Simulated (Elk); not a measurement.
# Sn: what the settings do to the optical spectrum

How far do the settings move the optical read-outs of Sn? The cell comes from an older database entry, whose edges can differ from later determinations, mostly by under a per cent.

Method: DFT, LDA, all-electron APW+lo, Dirac cores, scalar-relativistic bands, independent-particle optical response without local fields, in Elk 11.2.3 (patched build).

The database entry behind the starting cell differs from later determinations by our own check (about 0.15 % long, nanocrystals), so it need not match the best structure at ambient conditions.

## (1) The starting structure

It takes space group I4_1/amd (No. 141, tetragonal). The conventional cell has a = 5.839 Å, b = 5.839 Å, c = 3.188 Å, α = 90.00°, β = 90.00°, γ = 90.00°. Sn has 6 Sn at 3.03 to 3.19 Å nearest.

## (2) Ground state

First the ground state: is it a metal or has it a gap?

This step: DFT, LDA, all-electron APW+lo, Dirac cores, scalar-relativistic bands, ground state (Elk 11.2.3 (patched build)).

elk.in reads:

```
tasks
  0
  120

xctype
  3

nempty
  14

lorbcnd
  .true.

rgkmax
  7.0

swidth
  0.0018375

maxscl
  100

epsengy
  1e-05

sppath
  './'

avec
  -5.5173276831 5.5173276831 3.0118454974
  5.5173276831 -5.5173276831 3.0118454974
  5.5173276831 5.5173276831 -3.0118454974

atoms
  1
  'Sn.in'
  2
  0.7500000000 0.2500000000 0.5000000000   0.000 0.000 0.000
  0.0000000000 0.0000000000 0.0000000000   0.000 0.000 0.000

ngridk
  11 11 11
```

Launch:

```bash
> OMP_NUM_THREADS=2 elk
```

Numbers of over 12 decimals in the logs are rounded to 6 here.

The log of the run:

```text
┌─────────────────────────┐
│ Elk code version 11.2.3 │
└─────────────────────────┘

All units are atomic (Hartree, Bohr, etc.)

┌─────────────────────────────────────────────────┐
│ Ground-state run starting from atomic densities │
└─────────────────────────────────────────────────┘

Lattice vectors :
  -5.517327683       5.517327683       3.011845497
   5.517327683      -5.517327683       3.011845497
   5.517327683       5.517327683      -3.011845497

Reciprocal lattice vectors :
  0.1585346783E-16  0.5694047615       1.043078955
[...]
at k-point 52

Charges :
 core                        :    60.00000000
 valence                     :    40.00000000
 interstitial                :    3.734193860
 muffin-tins (core leakage)
  species : 1 (Sn)
   atom 1                    :    48.13290307     (  0.6241663194E-04)
   atom 2                    :    48.13290307     (  0.6241663194E-04)
 total in muffin-tins        :    96.26580614
 total calculated charge     :    99.99980705
 total charge                :    100.0000000
 error                       :   0.1929546253E-03

┌──────────────────────────────┐
│ Self-consistent loop stopped │
└──────────────────────────────┘

Wrote STATE.OUT
[key lines of the parts left out:]
total energy                :     -12347.524169921
```

Wall time 32 s (2 threads of Arm Neoverse V2, shared host); peak memory 0.1 GiB; 62 s of CPU time.

Read-outs, printed or worked out from the files:

| Quantity | Value |
| --- | --- |
| total energy | -12348 Ha |
| Fermi energy | 6.140 eV |
| DOS at the Fermi level | 1.071 states/eV/cell |

There are states at the Fermi level within the smearing, so the occupations stay smeared and the carriers get a Drude term.

## (3) Independent particles

With the density converged, the vertical transitions are summed over the zone.

This step: DFT, LDA, all-electron APW+lo, Dirac cores, scalar-relativistic bands, independent-particle optical response without local fields (Elk 11.2.3 (patched build)).

elk.in: that of step 2 with these lines changed.

```diff
@@ -1,4 +1,10 @@
 tasks
-  0
-  120
+  121
+
+optcomp
+  1 1
+  3 3
+
+intraband
+  .true.
 
@@ -17,9 +23,7 @@
 swidth
-  0.0018375
+  0.0055124
 
-maxscl
-  100
-
-epsengy
-  1e-05
+wplot
+  400 100 0
+  0.0 1.10248
```

Launch:

```bash
> OMP_NUM_THREADS=2 elk
```

The log of the run:

```text
┌─────────────────────────────────┐
│ Elk code version 11.2.3 started │
└─────────────────────────────────┘

┌────────────────────┐
│ Current task : 121 │
└────────────────────┘

Info(findsymcrys): atomic basis shift (lattice) :
  0.6250000000      0.8750000000      0.7500000000
See GEOMETRY.OUT for new atomic positions

Info(dielectric):
 dielectric tensor written to EPSILON_ij.OUT
 optical conductivity written to SIGMA_ij.OUT
 plasma frequency written to PLASMA_ij.OUT
 for components
  i = 1, j = 1
  i = 3, j = 3

┌──────────────────┐
│ Elk code stopped │
└──────────────────┘
```

The job ended after 9.1 s (2 threads; peak memory 0.04 GiB).

Read-outs, printed or worked out from the files:

- centre of weight of the strongest loss peak in the window: 13.92 eV
- Drude plasma energy, first axis: 9.123 eV

The Im ε has structure finer than the step of the table below, so its rows give means over 1 eV, whole bins alone (the curve runs from 0.3 to 28.9 eV). Peaks (eV: height): E ∥ x 1.1: 78.3; E ∥ z 1.0: 61.8.

Sum at mesh points, not converged in k. Table of Im ε by photon energy; means over each step:

```
photon energy (eV)   E ∥ x   E ∥ z
                 1    62.9    50.0
                 2    18.7    26.6
                 3    6.27    11.4
                 4    6.12    7.32
                 5    4.39    3.26
                 6    2.35    1.66
                 7    1.28    1.00
                 8   0.845   0.780
                 9   0.674   0.553
                10   0.506   0.499
                11   0.405   0.413
                12   0.258   0.320
                13   0.203   0.242
                14   0.186   0.180
                15   0.119   0.116
                16   0.101  0.0968
                17  0.0877  0.0766
                18  0.0703  0.0596
                19  0.0635  0.0643
                20  0.0582  0.0641
                21   0.140   0.145
                22   0.262   0.285
                23   0.248   0.273
                24   0.287   0.283
                25   0.302   0.323
                26   0.313   0.293
                27   0.309   0.262
                28   0.208   0.209
```

## (4) RPA with local fields

The induced potential is part of this response.

This step: DFT, LDA, all-electron APW+lo, Dirac cores, scalar-relativistic bands, RPA, optical limit (Elk 11.2.3 (patched build)).

elk.in: that of step 3 with these lines changed.

```diff
@@ -1,3 +1,9 @@
 tasks
-  121
+  320
+
+fxctype
+  1
+
+gmaxrf
+  3
```

Launch:

```bash
> OMP_NUM_THREADS=2 elk
```

The log of the run:

```text
┌─────────────────────────────────┐
│ Elk code version 11.2.3 started │
└─────────────────────────────────┘

┌────────────────────┐
│ Current task : 320 │
└────────────────────┘

Info(findsymcrys): atomic basis shift (lattice) :
  0.6250000000      0.8750000000      0.7500000000
See GEOMETRY.OUT for new atomic positions
```

Elapsed: 11 min, on 2 threads; peak memory 0.12 GiB.

The run was cut off at its time limit.

## (5) Loss at larger momentum

The inverse dielectric function at finite momentum is what electrons and inelastic X-rays measure.

This step: DFT, LDA, all-electron APW+lo, Dirac cores, scalar-relativistic bands, RPA, finite momentum transfer (Elk 11.2.3 (patched build)).

elk.in: that of step 4 with these lines changed.

```diff
@@ -9,8 +9,4 @@
 
-optcomp
-  1 1
-  3 3
-
-intraband
-  .true.
+vecql
+  0.7272727273 0.0000000000 0.0000000000
 
@@ -33,3 +29,3 @@
   400 100 0
-  0.0 1.10248
+  0.0 1.46997
```

Launch:

```bash
> OMP_NUM_THREADS=2 elk
```

The log of the run:

```text
┌─────────────────────────────────┐
│ Elk code version 11.2.3 started │
└─────────────────────────────────┘

Info(elk): several copies of Elk may be running in this path
(this could be intentional, or result from a previous crash,
 or arise from an incorrect MPI compilation)

┌────────────────────┐
│ Current task : 320 │
└────────────────────┘

Info(findsymcrys): atomic basis shift (lattice) :
  0.6250000000      0.8750000000      0.7500000000
See GEOMETRY.OUT for new atomic positions
```

The job ended after 11 min (2 threads; peak memory 0.12 GiB).

The run was cut off at its time limit.

## (6) Broadening, 0.5 eV

In Elk the same width broadens the lines, damps the carriers and smears the Fermi surface, so the Drude weight can move with it.

This step: DFT, LDA, all-electron APW+lo, Dirac cores, scalar-relativistic bands, independent-particle optical response without local fields (Elk 11.2.3 (patched build)).

elk.in: that of step 5 with these lines changed.

```diff
@@ -1,12 +1,10 @@
 tasks
-  320
+  121
 
-fxctype
-  1
+optcomp
+  1 1
+  3 3
 
-gmaxrf
-  3
-
-vecql
-  0.7272727273 0.0000000000 0.0000000000
+intraband
+  .true.
 
@@ -25,3 +23,3 @@
 swidth
-  0.0055124
+  0.0183747
 
@@ -29,3 +27,3 @@
   400 100 0
-  0.0 1.46997
+  0.0 1.10248
```

Launch:

```bash
> OMP_NUM_THREADS=2 elk
```

The log of the run:

```text
┌─────────────────────────────────┐
│ Elk code version 11.2.3 started │
└─────────────────────────────────┘

Info(elk): several copies of Elk may be running in this path
(this could be intentional, or result from a previous crash,
 or arise from an incorrect MPI compilation)

┌────────────────────┐
│ Current task : 121 │
└────────────────────┘

Info(findsymcrys): atomic basis shift (lattice) :
  0.6250000000      0.8750000000      0.7500000000
See GEOMETRY.OUT for new atomic positions

Info(dielectric):
 dielectric tensor written to EPSILON_ij.OUT
 optical conductivity written to SIGMA_ij.OUT
 plasma frequency written to PLASMA_ij.OUT
 for components
  i = 1, j = 1
  i = 3, j = 3

┌──────────────────┐
│ Elk code stopped │
└──────────────────┘
```

Run time: 9.1 s. Hardware: 2 threads; peak memory 0.04 GiB; 18 s of CPU time.

Numbers from this step:

```
centre of weight of the strongest loss peak in the window : 14.01 eV
Drude plasma energy, first axis                           : 9.372 eV
```

The Im ε, E ∥ x has structure finer than the step of the table below, so its rows give means over 1 eV, whole bins alone (the curve runs from 0.3 to 28.9 eV). Peaks (eV: height): base run 1.1: 78.3.

The runs together, line E ∥ x. Im ε, E ∥ x against photon energy; means over each step:

```
photon energy (eV)  base run  broadening, 0.5 eV
                 1      62.9                79.9
                 2      18.7                22.0
                 3      6.27                8.83
                 4      6.12                6.36
                 5      4.39                4.46
                 6      2.35                2.72
                 7      1.28                1.61
                 8     0.845                1.08
                 9     0.674               0.822
                10     0.506               0.623
                11     0.405               0.473
                12     0.258               0.342
                13     0.203               0.269
                14     0.186               0.222
                15     0.119               0.167
                16     0.101               0.139
                17    0.0877               0.118
                18    0.0703               0.101
                19    0.0635              0.0932
                20    0.0582              0.0973
                21     0.140               0.161
                22     0.262               0.243
                23     0.248               0.254
                24     0.287               0.279
                25     0.302               0.295
                26     0.313               0.301
                27     0.309               0.287
                28     0.208               0.220
```

The Drude plasma energy along the first axis goes from 9.12 to 9.37 eV and the centre of weight of the strongest loss peak goes from 13.9 to 14.0 eV, at about the same cost with the bands' step included (this step alone took 9.1 s, against 9.1 s).

## (7) Another setting tried

In this try the input is made faulty on purpose, to show what that does.

elk.in: that of step 6 with these lines changed.

```diff
@@ -23,3 +23,3 @@
 swidth
-  0.0183747
+  0.0003675
```

Launch:

```bash
> OMP_NUM_THREADS=2 elk
```

The log of the run:

```text
┌─────────────────────────────────┐
│ Elk code version 11.2.3 started │
└─────────────────────────────────┘

┌────────────────────┐
│ Current task : 121 │
└────────────────────┘

Info(findsymcrys): atomic basis shift (lattice) :
  0.6250000000      0.8750000000      0.7500000000
See GEOMETRY.OUT for new atomic positions

Info(dielectric):
 dielectric tensor written to EPSILON_ij.OUT
 optical conductivity written to SIGMA_ij.OUT
 plasma frequency written to PLASMA_ij.OUT
 for components
  i = 1, j = 1
  i = 3, j = 3

┌──────────────────┐
│ Elk code stopped │
└──────────────────┘
```

Elapsed: 9.1 s, on 2 threads; peak memory 0.04 GiB; 18 s of CPU time.

The run finished. A setting was moved off its sound value on purpose, so it serves as a test and not as the result.

The fault put into the input: a broadening far under the mesh's level spacing.

The base run's input doesn't have this fault.

The Drude plasma energy along the first axis goes from 9.12 to 6.50 eV and the centre of weight of the strongest loss peak goes from 13.9 to 12.6 eV, at about the same cost with the bands' step included (this step alone took 9.1 s, against 9.1 s). The lines are 0.01 eV wide here and 0.15 eV there, which moves peaks by itself.

The Im ε, E ∥ x has structure finer than the step of the table below, so its rows give means over 1 eV, whole bins alone (the curve runs from 0.3 to 28.9 eV). Peaks (eV: height): sound run 1.1: 78.3; this run 0.8: 90.6, 1.1: 114, 1.2: 99.9, 1.4: 34.5, 1.6: 55.3.

The runs together, line E ∥ x. Im ε, E ∥ x against photon energy; means over each step:

```
photon energy (eV)  sound run  this run
                 1       62.9      40.8
                 2       18.7      14.1
                 3       6.27      4.58
                 4       6.12      6.50
                 5       4.39      3.91
                 6       2.35      2.38
                 7       1.28      1.54
                 8      0.845     0.858
                 9      0.674     0.544
                10      0.506     0.491
                11      0.405     0.339
                12      0.258     0.231
                13      0.203     0.188
                14      0.186     0.163
                15      0.119     0.101
                16      0.101    0.0810
                17     0.0877    0.0764
                18     0.0703    0.0538
                19     0.0635    0.0525
                20     0.0582    0.0404
                21      0.140     0.124
                22      0.262     0.265
                23      0.248     0.236
                24      0.287     0.281
                25      0.302     0.332
                26      0.313     0.305
                27      0.309     0.323
                28      0.208     0.201
```

## (8) Ground state for the next step

The same ground state, with the settings of the next step.

This step: DFT, LDA, all-electron APW+lo, Dirac cores, scalar-relativistic bands, ground state (Elk 11.2.3 (patched build)).

elk.in: that of step 7 with these lines changed.

```diff
@@ -1,10 +1,4 @@
 tasks
-  121
-
-optcomp
-  1 1
-  3 3
-
-intraband
-  .true.
+  1
+  120
 
@@ -14,3 +8,3 @@
 nempty
-  14
+  24
 
@@ -23,7 +17,9 @@
 swidth
-  0.0003675
+  0.0018375
 
-wplot
-  400 100 0
-  0.0 1.10248
+maxscl
+  100
+
+epsengy
+  1e-05
```

Launch:

```bash
> OMP_NUM_THREADS=2 elk
```

The log of the run:

```text
ed eigenvalues :     -7455.3045260648
 electron kinetic            :      12995.434822194
 core electron kinetic       :      12518.512353784
 Coulomb                     :     -25023.007406627
 Coulomb potential           :     -20026.439960833
 nuclear-nuclear             :     -1257.7687404282
 electron-nuclear            :     -27530.356300369
 Hartree                     :      3765.1176341703
 Madelung                    :     -15009.787426211
 xc potential                :     -424.29938742568
[...]
at k-point 52

Charges :
 core                        :    60.00000000
 valence                     :    40.00000000
 interstitial                :    3.734193859
 muffin-tins (core leakage)
  species : 1 (Sn)
   atom 1                    :    48.13290307     (  0.6241663226E-04)
   atom 2                    :    48.13290307     (  0.6241663226E-04)
 total in muffin-tins        :    96.26580614
 total calculated charge     :    99.99980705
 total charge                :    100.0000000
 error                       :   0.1929546259E-03

┌──────────────────────────────┐
│ Self-consistent loop stopped │
└──────────────────────────────┘

Wrote STATE.OUT
[key lines of the parts left out:]
total energy                :     -12347.524169896
```

Elapsed: 9.6 s, on 2 threads; peak memory 0.12 GiB; 19 s of CPU time.

## (9) More empty states

Transitions reach only as high as the empty bands summed, and the bands left out also lower the static response.

This step: DFT, LDA, all-electron APW+lo, Dirac cores, scalar-relativistic bands, independent-particle optical response without local fields (Elk 11.2.3 (patched build)).

elk.in: that of step 8 with these lines changed.

```diff
@@ -1,4 +1,10 @@
 tasks
-  1
-  120
+  121
+
+optcomp
+  1 1
+  3 3
+
+intraband
+  .true.
 
@@ -17,9 +23,7 @@
 swidth
-  0.0018375
+  0.0055124
 
-maxscl
-  100
-
-epsengy
-  1e-05
+wplot
+  400 100 0
+  0.0 1.46997
```

Launch:

```bash
> OMP_NUM_THREADS=2 elk
```

The log of the run:

```text
┌─────────────────────────────────┐
│ Elk code version 11.2.3 started │
└─────────────────────────────────┘

┌────────────────────┐
│ Current task : 121 │
└────────────────────┘

Info(findsymcrys): atomic basis shift (lattice) :
  0.6250000000      0.8750000000      0.7500000000
See GEOMETRY.OUT for new atomic positions

Info(dielectric):
 dielectric tensor written to EPSILON_ij.OUT
 optical conductivity written to SIGMA_ij.OUT
 plasma frequency written to PLASMA_ij.OUT
 for components
  i = 1, j = 1
  i = 3, j = 3

┌──────────────────┐
│ Elk code stopped │
└──────────────────┘
```

Wall time 18 s (2 threads); peak memory 0.04 GiB.

This step gave:

| Quantity | Value |
| --- | --- |
| centre of weight of the strongest loss peak in the window | 13.54 eV |
| Drude plasma energy, first axis | 9.123 eV |

The runs together, line E ∥ x. Im ε, E ∥ x against photon energy; read off at these points:

```
photon energy (eV)  base run  more empty states
                 1      76.1               75.3
                 2      16.9               17.1
                 3      5.80               5.80
                 4      6.12               6.14
                 5      4.69               4.69
                 6      2.80               2.80
                 7      1.56               1.54
                 8     0.866              0.866
                 9     0.645              0.646
                10     0.486              0.487
                11     0.450              0.449
                12     0.234              0.234
                13     0.180              0.181
                14     0.195              0.196
                15     0.108              0.108
                16     0.102              0.102
                17    0.0893             0.0894
                18    0.0673             0.0674
                19    0.0636             0.0636
                20    0.0576             0.0578
                21     0.132              0.132
                22     0.273              0.272
                23     0.232              0.233
                24     0.288              0.288
                25     0.273              0.275
                26     0.298              0.300
                27     0.326              0.326
                28     0.213              0.213
```

The Drude plasma energy along the first axis stays at 9.12 eV and the centre of weight of the strongest loss peak goes from 13.9 to 13.5 eV, in 66 % of the base run's time with the bands' step included (this step alone took 18 s, against 9.1 s). Some of the saving comes from restarting its ground state from the converged density.

## (10) Runs side by side

Missteps, static runs and runs along another axis are left out of this table.

Times include the step that made the bands; memory is that of the last step alone.

Times are for 2 threads of Arm Neoverse V2, shared host. The runs compared:

```
no.                    run  Drude plasma energy, first axis (eV)  centre of weight of the strongest loss peak in the window (eV)  time  memory (GiB)
  1  independent particles                                 9.123                                                           13.92  41 s          0.04
  2     broadening, 0.5 eV                                 9.372                                                           14.01  41 s          0.04
  3      more empty states                                 9.123                                                           13.54  27 s          0.04
```

## (11) Results

| Quantity | Value |
| --- | --- |
| Drude plasma energy, first axis | 9.12 eV |
| centre of weight of the strongest loss peak in the window, first axis | 13.9 eV |

The Drude plasma energy along the first axis, missteps apart, moves most in “broadening, 0.5 eV” (+3 %). It changes by under 1 % in “more empty states”. Along x the bare Drude plasma energy is 9.1 eV; Re ε first rises through zero at 13.62 eV, higher, since interband strength adds to the carriers'. Across the runs of step 10 the Drude plasma energy, first axis runs from 9.12 eV (independent particles) to 9.37 eV (broadening, 0.5 eV), while the wall time spans a factor of 1.5. The carriers' damping of 0.15 eV is typed, not computed; at 0.8 eV the carriers give 37 % of Im ε along the first axis; the rest comes from the sum over bands, which at low energy also holds close bands and the noise of the mesh. Spin-orbit coupling is left out although heavy atoms are present. The curves end at 29 eV, about where the summed bands run out. In the base run the sum runs over mesh points 0.20 Å⁻¹ apart with no interpolation, so peaks are partly noise of the mesh, and the Drude plasma energy, a sum over the Fermi surface, isn't converged. Besides steps told in other documents, this task had 2 steps that ran out of time; those not told in a step above aren't shown.

[Machine, clock and banner lines and Python warnings are left out of the logs.]

[Logs are printed without paths, hosts, clocks, repeated set-up lines and the standing remarks that a program may print on its own settings, such as how far it seeks lower states.]

[Hosts, paths, dates, database ids (printed as entryN), source tags and the programs' standing remarks are cut or masked in the printed files.]
